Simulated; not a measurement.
# FeCo in Cmmm, not its usual structure: which magnetic order is lowest

A self-consistent run ends on one state, which hangs on the start. Several orders of FeCo in Cmmm, not its usual structure are therefore started and their energies compared.

Program: an electronic-structure code. Level of theory: PBEsol; plane-wave spin-polarised DFT, collinear, default PAW files, self-consistent single point. Results are calculated unless marked as measured.

Report form: the programs' logs are mostly left out.

In doubt: warnings of the run leave room for a lower electronic state (steps 4, 5, 6, 7), so energies may not be the lowest and differences between runs may mislead.

## (1) Set-up

The structure is orthorhombic, space group Cmmm (No. 65). The conventional cell has a = 2.833 Å, b = 4.014 Å, c = 3.995 Å, α = 90.00°, β = 90.00°, γ = 90.00°. Nearest to Fe lie 4 Co at 2.45 Å and 4 Fe at 2.46 Å. Nearest to Co lie 4 Fe at 2.45 Å and 4 Co at 2.46 Å. Farther neighbours are not listed.

## (2) Order 1, typed as ferro ++

The first start has every moment pointing the same way.

input.yaml

```yaml
crystal:
  lattice:
    - [1.41672541, -2.00724855, 0.0]
    - [1.41672541, 2.00724855, 0.0]
    - [0.0, 0.0, 3.99452023]
  atoms:
    - { symbol: Fe, position: [0.5, 0.5, 0.5], spin: 2.8 }
    - { symbol: Co, position: [0.0, 0.0, 0.0], spin: 2.0 }
magnetization:
  spin_polarized: true
kpoints:
  mp_grid: { grid: [14, 14, 8] }
hamiltonian:
  xc: pbesol
scf:
  occupations: { method: fermi_dirac, width: 0.1 }
checkpoint:
  write: ground.run
  compress: false
  write_wavefunctions: false
  write_every: 100000
```

On the command line:

```console
dft run input.yaml --threads 4 --pin off --max-ram 8192MiB --backend cpu --events-out ev --progress --plain --runs-dir out
```

The job ended after 6.8 s (4 threads of Intel Xeon Platinum 8375C at 2.90GHz (Ice Lake), shared host; peak memory 0.59 GiB).

Site moment by atom:

```
atom  site moment (μB)
 Fe1              2.59
 Co2              1.83
```

The run ends ferromagnetic, with moments up to 2.59 μB.

## (3) Start 2: antiferro q=(1/2,1/2,1/2) +−+−

Wavevectors q are in fractions of the reciprocal vectors of the first cell as typed.

Opposed moments come next.

This order needs a doubled cell of 4 atoms.

input.yaml, the sections that differ from step 2:

```yaml
crystal:
  lattice:
    - [2.83345082, -4.0144971, 0.0]
    - [2.83345082, 0.0, 0.0]
    - [1.41672541, -2.00724855, 3.99452023]
  atoms:
    - { symbol: Fe, position: [0.75, 0.5, 0.5], spin: 2.8 }
    - { symbol: Fe, position: [0.25, 0.5, 0.5], spin: -2.8 }
    - { symbol: Co, position: [0.0, 0.0, 0.0], spin: 2.0 }
    - { symbol: Co, position: [0.5, 0.0, 0.0], spin: -2.0 }
kpoints:
  mp_grid: { grid: [14, 14, 14] }
# magnetization, hamiltonian, scf, checkpoint: as in step 2
```

Wall time 5 min (4 threads); peak memory 5.6 GiB.

The run was cut off at its time limit.

## (4) Start 3: antiferro q=(1/2,1/2,0) +−+−

A self-consistent run from these starting moments shows which magnetic state they lead to.

This order needs a doubled cell of 4 atoms.

input.yaml, the sections that differ from step 3:

```yaml
crystal:
  lattice:
    - [2.83345082, -4.0144971, 0.0]
    - [2.83345082, 0.0, 0.0]
    - [0.0, 0.0, 3.99452023]
  atoms:
    - { symbol: Fe, position: [0.0, 0.5, 0.5], spin: 2.8 }
    - { symbol: Fe, position: [0.5, 0.5, 0.5], spin: -2.8 }
    - { symbol: Co, position: [0.0, 0.0, 0.0], spin: 2.0 }
    - { symbol: Co, position: [0.5, 0.0, 0.0], spin: -2.0 }
kpoints:
  mp_grid: { grid: [7, 14, 8] }
# magnetization, hamiltonian, scf, checkpoint: as in step 3
```

It took 8.6 s on 4 threads; peak memory 0.87 GiB; 31 s of CPU time.

Site moment by atom:

```
atom  site moment (μB)
 Fe1              2.27
 Fe2             -2.27
 Co3              1.28
 Co4             -1.28
```

The run ends antiferromagnetic, with moments up to 2.27 μB, 236 meV an atom above the first run in free energy.

## (5) Run 4 (antiferro q=(1/2,1/2,0) +−−+)

The cell is doubled to 4 atoms to hold this order.

input.yaml, the sections that differ from step 4:

```yaml
crystal:
  lattice:
    - [2.83345082, -4.0144971, 0.0]
    - [2.83345082, 0.0, 0.0]
    - [0.0, 0.0, 3.99452023]
  atoms:
    - { symbol: Fe, position: [0.0, 0.5, 0.5], spin: 2.8 }
    - { symbol: Fe, position: [0.5, 0.5, 0.5], spin: -2.8 }
    - { symbol: Co, position: [0.0, 0.0, 0.0], spin: -2.0 }
    - { symbol: Co, position: [0.5, 0.0, 0.0], spin: 2.0 }
# magnetization, kpoints, hamiltonian, scf, checkpoint: as in step 4
```

The job ended after 23 s (4 threads; peak memory 0.89 GiB; 84 s of CPU time).

The run ends ferromagnetic, with moments up to 2.59 μB; some typed moments turned over.

## (6) Order 5, typed as antiferro q=(0,0,1/2) +−+−

The cell is doubled to 4 atoms to hold this order.

This run holds the same structure in another cell (a 4.914 → 2.457 Å, b 2.833 → 2.457 Å, c 3.995 → 7.989 Å, γ 54.8 → 109.6°).

input.yaml, the sections that differ from step 5:

```yaml
crystal:
  lattice:
    - [1.41672541, -2.00724855, 0.0]
    - [1.41672541, 2.00724855, 0.0]
    - [0.0, 0.0, 7.98904046]
  atoms:
    - { symbol: Fe, position: [0.5, 0.5, 0.25], spin: 2.8 }
    - { symbol: Fe, position: [0.5, 0.5, 0.75], spin: -2.8 }
    - { symbol: Co, position: [0.0, 0.0, 0.0], spin: 2.0 }
    - { symbol: Co, position: [0.0, 0.0, 0.5], spin: -2.0 }
kpoints:
  mp_grid: { grid: [14, 14, 4] }
# magnetization, hamiltonian, scf, checkpoint: as in step 5
```

Elapsed: 12 s, on 4 threads; peak memory 0.79 GiB; 43 s of CPU time.

The run ends antiferromagnetic, with moments up to 2.45 μB, 152 meV an atom above the first run in free energy.

## (7) Run 6 (antiferro q=(0,1/2,1/2) +−+−)

The cell is doubled to 4 atoms to hold this order.

This run holds the same structure in another cell (b 2.457 → 4.914 Å, c 7.989 → 4.690 Å, α 90.0 → 58.4°, β 90.0 → 100.1°).

input.yaml, the sections that differ from step 6:

```yaml
crystal:
  lattice:
    - [1.41672541, -2.00724855, 0.0]
    - [2.83345082, 4.0144971, 0.0]
    - [1.41672541, 2.00724855, 3.99452023]
  atoms:
    - { symbol: Fe, position: [0.5, 0.0, 0.5], spin: 2.8 }
    - { symbol: Fe, position: [0.5, 0.5, 0.5], spin: -2.8 }
    - { symbol: Co, position: [0.0, 0.0, 0.0], spin: 2.0 }
    - { symbol: Co, position: [0.0, 0.5, 0.0], spin: -2.0 }
kpoints:
  mp_grid: { grid: [14, 8, 8] }
# magnetization, hamiltonian, scf, checkpoint: as in step 6
```

Run time: 3.6 min. Hardware: 4 threads; peak memory 5.9 GiB.

The run ends antiferromagnetic, with moments up to 2.26 μB, 256 meV an atom above the first run in free energy.

## (8) Ranking

Lowest of the starts tried; no proof of the ground state; «order kept» is no where a typed moment turned over or fell under 0.15 μB. Ranking, by row:

```
                 typed order        final state  order kept  energy over the lowest (meV an atom)  energy (meV a magnetic atom)  largest moment (μB)  net moment (μB a cell)  atoms
                    ferro ++      ferromagnetic         yes                                     0                             0                2.591                   4.335      2
antiferro q=(1/2,1/2,0) +--+      ferromagnetic          no                                 0.001                         0.001                2.591                  -8.671      4
  antiferro q=(0,0,1/2) +-+-  antiferromagnetic         yes                                 151.7                         151.7                2.451                       0      4
antiferro q=(1/2,1/2,0) +-+-  antiferromagnetic         yes                                 236.2                         236.2                2.267                       0      4
antiferro q=(0,1/2,1/2) +-+-  antiferromagnetic         yes                                 255.5                         255.5                2.263                       0      4
```

## (9) Against a Heisenberg model

Couplings from a run on the lowest state (constrained moments), the nearest shells, then any above a tenth of the largest J:

```
 pair  distance (Å)  mean J (meV)  range within the shell (meV)
Co–Fe          2.45          40.9                             0
Fe–Fe          2.46          30.7                             0
Co–Co          2.46          30.8                             0
Co–Fe          2.83         -1.88                             0
Fe–Fe          2.83          1.50                             0
Co–Co          2.83         -2.07                             0
Fe–Fe          3.99         0.698                             0
Co–Co          3.99         -1.22                             0
Fe–Fe          4.91         -4.70                             0
```

With E = −Σ J e·e over ordered pairs, summed pair by pair out to 8.03 Å, the orders cost (meV a magnetic atom):

```
                 typed order  self-consistent  from the couplings
                    ferro ++              0.0                 0.0
  antiferro q=(0,0,1/2) +-+-            151.7               139.6
antiferro q=(1/2,1/2,0) +-+-            236.2               231.8
antiferro q=(0,1/2,1/2) +-+-            255.5               284.5
```

## (10) Summary of results

```json
{
  "lowest state found": "ferromagnetic (typed ferro ++)",
  "largest site moment in that state": "2.59 μB",
  "net moment a cell in that state": "4.34 μB",
  "next state": "antiferromagnetic, 152 meV a magnetic atom higher"
}
```

In words: Of the runs that finished, the ferromagnetic state from the start «ferro ++» lies lowest, with moments up to 2.59 μB, 152 meV a magnetic atom below the next, an antiferromagnetic state. 1 of 5 starts lost or turned typed moments, so their energies belong to the state reached, not the one typed. The couplings rank the orders as the self-consistent runs do; the largest miss is 28.9 meV, on an order at 256 meV. Not in the ranking, since the run did not finish: «antiferro q=(1/2,1/2,1/2) +−+−».

What this leaves open: The k meshes of the cells are not all equivalent, which blurs small differences. Only free energies at a smearing of 0.1 eV are compared; with states at the Fermi level the differences shift at zero width. Only 4 distinct end states were reached, which is no proof of the ground state: further patterns and wavevectors are not in the ranking. The cell is a computed entry of a database, at its computed volume; whether it is the phase that this substance takes at low temperature was not checked, so the results belong to this structure alone.

[Logs and program files are shortened in this print: banners, set-up blocks, solver, clock and traceback lines can be left out without a mark of their own.]

[Logs are printed without paths, hosts, clocks, repeated set-up lines and the standing remarks that a program may print on its own settings, such as how far it seeks lower states.]

[Hosts, paths, dates, database ids (printed as entryN), source tags and the programs' standing remarks are cut or masked in the printed files.]

[Where a cell is said to come from a database of computed structures, the database is the Materials Project.]
